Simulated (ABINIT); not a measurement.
# A GW chain in ABINIT: BN (P6_3/mmc), part 3 of 3

How does a plane-wave GW calculation on BN (P6_3/mmc) run from the first input to the gap?

ABINIT 10.8.3; PBE and many-body steps on it, plane waves. Known limits of the many-body steps: not at the basis limit; coarse k mesh.

So far. Step 4 (Empty states on the mesh, 6×6×2 mesh, 934 bands): On this mesh the gap is 4.314 eV. Step 5 (Screening, 6×6×2 mesh, 640 bands, screening to 466.9 eV): Local fields lower ε∞ by 7 %. On a Γ-centred mesh this coarse the value itself is usually too large, while a short band sum pulls it down.

## 6. Self-energy, 6×6×2 mesh, 640 bands, screening to 466.9 eV

The self-energy is evaluated for the states that the input lists, and the levels follow from it, in one-shot runs by the linearised quasiparticle equation.

This step: G0W0 on PBE, plane waves, norm-conserving pseudopotentials.

The input, run.abi:

```
acell 3*1.0 Angstrom
rprim 
  2.503989999987 0.000000000003 0.000000000000
  -1.251994999996 2.168518950810 0.000000000000
  0.000000000000 0.000000000000 6.661200000000
ntypat 2
znucl 5 7
natom 4
typat 1 1 2 2
xred 
  0.333333333333 0.666666666667 0.250000000000
  0.666666666667 0.333333333333 0.750000000000
  0.333333333333 0.666666666667 0.750000000000
  0.666666666667 0.333333333333 0.250000000000
pp_dirpath "pseudos"
pseudos "B.upf, N.upf"
ecut 36
ngkpt 6 6 2
nshiftk 1
shiftk 0 0 0
kptopt 1
chksymbreak 0
istwfk *1
occopt 1
irdwfk 1
optdriver 4
nband 640
gwcalctyp 0
ecutsigx 36
symsigma 1
nkptgw 5
kptgw 
  0.3333333333 0.3333333333 0.5000000000
  0.5000000000 0.0000000000 0.0000000000
  0.0000000000 0.0000000000 0.0000000000
  0.0000000000 0.0000000000 0.5000000000
  0.5000000000 0.0000000000 0.5000000000
bdgw 
  7 10
  7 10
  7 10
  5 10
  7 10
ecuteps 17.16
irdscr 1
ppmodel 1
indata_prefix "in"
outdata_prefix "out"
tmpdata_prefix "tmp"
```

The run is started by

```sh
$ OMP_NUM_THREADS=1 mpirun -n 8 abinit run.abi > log
```

Numbers of over 12 decimals in the logs are rounded to 6 here.

Output:

```text
.Version 10.8.3 of ABINIT. v10.8.2 released Aug 2026.

 Symmetries : space group P6_3/m m c (#194); Bravais hP (primitive hexag.)
[... echo of the input left out ...]
== DATASET  1 ==================================================================
-   mpi_nproc: 8, omp_nthreads: 1 (-1 if OMP is not activated)

--- !DatasetInfo
iteration_state: {dtset: 1, }
dimensions: {natom: 4, nkpt: 14, mband: 640, nsppol: 1, nspinor: 1, nspden: 1, mpw: 2542, }
cutoff_energies: {ecut:  36.0, pawecutdg:  -1.0, }
electrons: {nelect:   1.60000000E+01, charge:   0.00000000E+00, occopt:   1.00000000E+00, tsmear:   1.00000000E-02, }

 SIGMA: Calculation of the GW corrections

 Based on a program developped by R.W. Godby, V. Olevano, G. Onida, and L. Reining.
 Incorporated in ABINIT by V. Olevano, G.-M. Rignanese, and M. Torrent.
.Using double precision arithmetic ; gwpc =  8

[... cell and pseudopotentials left out ...]
--------------------------------------------------------------------------------

 ==== K-mesh for the wavefunctions ====
 Number of points in the irreducible wedge :    14
[... list of points left out ...]
 Together with 24 symmetry operations and time-reversal symmetry
 yields    72 points in the full Brillouin Zone.

 ==== Q-mesh for screening function ====
 Number of points in the irreducible wedge :    14
[... list of points left out ...]
 Together with 24 symmetry operations and time-reversal symmetry
 yields    72 points in the full Brillouin Zone.

 vcoul_init : cutoff-mode = AUXILIARY_FUNCTION
 q-points for optical limit:   1
     1)      0.000010    0.000020    0.000030
 setmesh: FFT mesh size selected  =    24x   24x   72
          total number of points  =        41472

 Number of electrons calculated from density =   16.0000; Expected =   16.0000
 average of density, n =  0.065550
 r_s =    1.5386
 omega_plasma =   24.6969 [eV]

 === KS Band Gaps ===
  >>>> For spin  1
   Minimum direct gap =   4.6696 [eV], located at k-point      :   0.3333  0.3333  0.5000
   Fundamental gap    =   4.3142 [eV], Top of valence bands at :   0.3333  0.3333  0.5000
                                       Bottom of conduction at :   0.5000  0.0000  0.0000
 SIGMA fundamental parameters:
 PLASMON POLE MODEL  1
 number of plane-waves for SigmaX                 2481
 number of plane-waves for SigmaC and W            845
 number of plane-waves for wavefunctions          2481
 number of bands                                   640
 number of independent spin polarizations            1
 number of spinorial components                      1
 number of k-points in IBZ                          14
 number of q-points in IBZ                          14
 number of symmetry operations                      24
 number of k-points in BZ                           72
 number of q-points in BZ                           72
 number of frequencies for dSigma/dE                 9
 frequency step for dSigma/dE [eV]                0.25
 number of omega for Sigma on real axis              0
 max omega for Sigma on real axis  [eV]           0.00
 zcut for avoiding poles [eV]                     0.10

 EPSILON^-1 parameters (SCR file):
 dimension of the eps^-1 matrix on file            845
 dimension of the eps^-1 matrix used               845
 number of plane-waves for wavefunctions          2481
 number of bands                                   640
 number of q-points in IBZ                          14
 number of frequencies                               2
 number of real frequencies                          1
 number of imag frequencies                          1

 matrix elements of self-energy operator (all in [eV])

 Perturbative Calculation

--- !SelfEnergy_ee
iteration_state: {dtset: 1, }
kpoint     : [   0.333,    0.333,    0.500, ]
spin       : 1
KS_gap     :    4.670
QP_gap     :    6.289
Delta_QP_KS:    1.620
data: !SigmaeeData |
     Band     E0 <VxcDFT>   SigX SigC(E0)      Z dSigC/dE  Sig(E)    E-E0       E
        7   2.782 -16.631 -20.009   2.131   0.797  -0.255 -17.624  -0.994   1.788
        8   2.782 -16.631 -20.009   2.131   0.797  -0.255 -17.624  -0.994   1.788
        9   7.451 -10.920  -5.614  -4.549   0.827  -0.209 -10.294   0.626   8.077
       10   7.451 -10.920  -5.614  -4.549   0.827  -0.209 -10.294   0.626   8.077

--- !SelfEnergy_ee
iteration_state: {dtset: 1, }
kpoint     : [   0.500,    0.000,    0.000, ]
spin       : 1
KS_gap     :    4.750
QP_gap     :    6.315
Delta_QP_KS:    1.564
data: !SigmaeeData |
     Band     E0 <VxcDFT>   SigX SigC(E0)      Z dSigC/dE  Sig(E)    E-E0       E
        7   1.355 -14.859 -18.688   2.332   0.798  -0.254 -16.053  -1.194   0.161
        8   2.345 -16.390 -19.991   2.284   0.795  -0.258 -17.437  -1.047   1.298
        9   7.096 -10.292  -5.351  -4.322   0.835  -0.198  -9.775   0.517   7.613
       10   8.440 -12.487  -6.973  -4.575   0.819  -0.220 -11.718   0.769   9.209

--- !SelfEnergy_ee
iteration_state: {dtset: 1, }
kpoint     : [   0.000,    0.000,    0.000, ]
spin       : 1
KS_gap     :    6.581
QP_gap     :    7.984
Delta_QP_KS:    1.403
data: !SigmaeeData |
     Band     E0 <VxcDFT>   SigX SigC(E0)      Z dSigC/dE  Sig(E)    E-E0       E
        7   1.476 -18.428 -22.813   2.769   0.805  -0.243 -19.729  -1.300   0.175
        8   1.476 -18.428 -22.813   2.769   0.805  -0.243 -19.729  -1.300   0.175
[...]
--- !SelfEnergy_ee
iteration_state: {dtset: 1, }
kpoint     : [   0.000,    0.000,    0.500, ]
spin       : 1
KS_gap     :    8.934
QP_gap     :   10.651
Delta_QP_KS:    1.718
data: !SigmaeeData |
     Band     E0 <VxcDFT>   SigX SigC(E0)      Z dSigC/dE  Sig(E)    E-E0       E
[...]
10  10.391 -10.690  -5.696  -4.495   0.829  -0.206 -10.276   0.414  10.805

--- !SelfEnergy_ee
iteration_state: {dtset: 1, }
kpoint     : [   0.500,    0.000,    0.500, ]
spin       : 1
KS_gap     :    5.686
QP_gap     :    7.392
Delta_QP_KS:    1.706
data: !SigmaeeData |
     Band     E0 <VxcDFT>   SigX SigC(E0)      Z dSigC/dE  Sig(E)    E-E0       E
        7   1.868 -15.636 -19.342   2.299   0.796  -0.256 -16.756  -1.121   0.747
        8   1.868 -15.636 -19.342   2.299   0.796  -0.256 -16.756  -1.121   0.747
        9   7.554 -10.994  -5.945  -4.344   0.830  -0.204 -10.409   0.585   8.139
       10   7.554 -10.994  -5.945  -4.344   0.830  -0.204 -10.409   0.585   8.139

== END DATASET(S) ==============================================================
================================================================================

 -outvars: echo values of variables after computation  --------
           etotal      0.0000000000E+00
            nband         640
             nkpt          14
          spgroup         194
 [... the other variables as echoed above ...]

 Calculation completed.
```

Run time: 18 min. Hardware: 8 MPI ranks of Arm Neoverse V1, shared host; peak memory 9.2 GiB.

Numbers from this step:

| Quantity | Value |
| --- | --- |
| G0W0 gap on the mesh | 5.825 eV |
| starting gap on the mesh | 4.314 eV |
| k of the valence top | 0.3333, 0.3333, 0.5 |
| k of the conduction bottom | 0.5, 0, 0 |
| Z at the valence top | 0.797 |
| Z at the conduction bottom | 0.835 |
| least direct G0W0 gap on the computed points | 6.289 eV |

The gap on the mesh goes from 4.31 eV to 5.83 eV, a correction of +1.51 eV. The start differs from the 4.43 eV found before because the two sample other k points.

Limits: finite bands, cutoff and mesh; coarse k mesh. v1 is the top filled band, c1 the lowest empty one. Levels before and after the correction, in eV, zero at the valence-band top of each column:

```tsv
	conduction bottom	valence top
Kohn-Sham	4.31	0.00
G0W0	5.83	0.00
```

```tsv
	level	energy (eV)
Kohn-Sham	(0.333 0.333 0.5) v2-v1	0.000
Kohn-Sham	(0.333 0.333 0.5) c1-c2	4.670
Kohn-Sham	(0.5 0 0) v2	-1.427
Kohn-Sham	(0.5 0 0) v1	-0.436
Kohn-Sham	(0.5 0 0) c1	4.314
Kohn-Sham	(0.5 0 0) c2	5.659
G0W0	(0.333 0.333 0.5) v2-v1	0.000
G0W0	(0.333 0.333 0.5) c1-c2	6.289
G0W0	(0.5 0 0) v2	-1.627
G0W0	(0.5 0 0) v1	-0.490
G0W0	(0.5 0 0) c1	5.825
G0W0	(0.5 0 0) c2	7.421
```

## 7. Where the time went

Times are wall times on 8 MPI ranks of Arm Neoverse V1, shared host, good to a factor of about two.

```tsv
step	time	share	memory (GiB)
ground state	8 s	0 %	0.54
bands along the symmetry lines	8.2 s	0 %	0.51
empty states on the mesh	33 s	2 %	3.4
screening	13 min	41 %	5.5
self-energy	18 min	57 %	9.2
```

## 8. What came out

* PBE gap: 4.29 eV, indirect
* G0W0 gap on the mesh: 5.83 eV
* G0W0 gap over the zone (rigid shift): 5.80 eV
* GW settings: 6×6×2 mesh, 640 bands, screening to 466.9 eV, Godby-Needs plasmon pole
* known limits: not at the basis limit; coarse k mesh

**Reading.** G0W0 moves the gap on the mesh from 4.31 eV to 5.83 eV (+1.51 eV), with Z of 0.80 and 0.83 at the edges. The mesh misses the band edges by 0.02 eV in all; a rigid shift gives 5.80 eV for the zone. Local fields lower the RPA ε∞ on this mesh from 4.55 to 4.22; a Γ-centred mesh this coarse tends to raise both, most where the direct gap is narrow, while a short band sum lowers them. Against experiment, by G0W0@PBE: the gap of 5.80 eV lies −0.18 eV from the measured 5.98 eV (exciton, quoted 2008). An exciton line or allowed optical edge lies below the quasiparticle gap by the binding energy; a forbidden edge can push the onset above it. The calculation has static nuclei and no excitons; a measured gap holds zero-point and thermal motion, which mostly lowers it. Bands and cutoff are finite, so the gap is not at the basis limit. The miss can reach some tenths of an eV and take either sign; the mesh is an error of its own. The 6×6×2 mesh is coarse for this cell, which bears on the long-range parts of exchange and screening.

[Paths, hosts, dates, memory and timing lines, banners, echoed tables and standing remarks are left out of the program output.]

[Logs are printed without paths, hosts, clocks, repeated set-up lines and the standing remarks that a program may print on its own settings, such as how far it seeks lower states.]

[Runs of the session that timed out or met a known fault of the program may be left out.]

[Hosts, paths, dates, database ids (printed as entryN), source tags and the programs' standing remarks are cut or masked in the printed files.]

[G0W0 gaps are taken among the corrected bands and points alone; a level outside them can change the order at an edge.]

[Where the unnamed code stands beside ABINIT at settings called matched, ABINIT's density can come from a denser mesh and the files from another edition; pairs whose starting gaps differed by over 0.03 eV were left out, so agreement reads better than it is.]
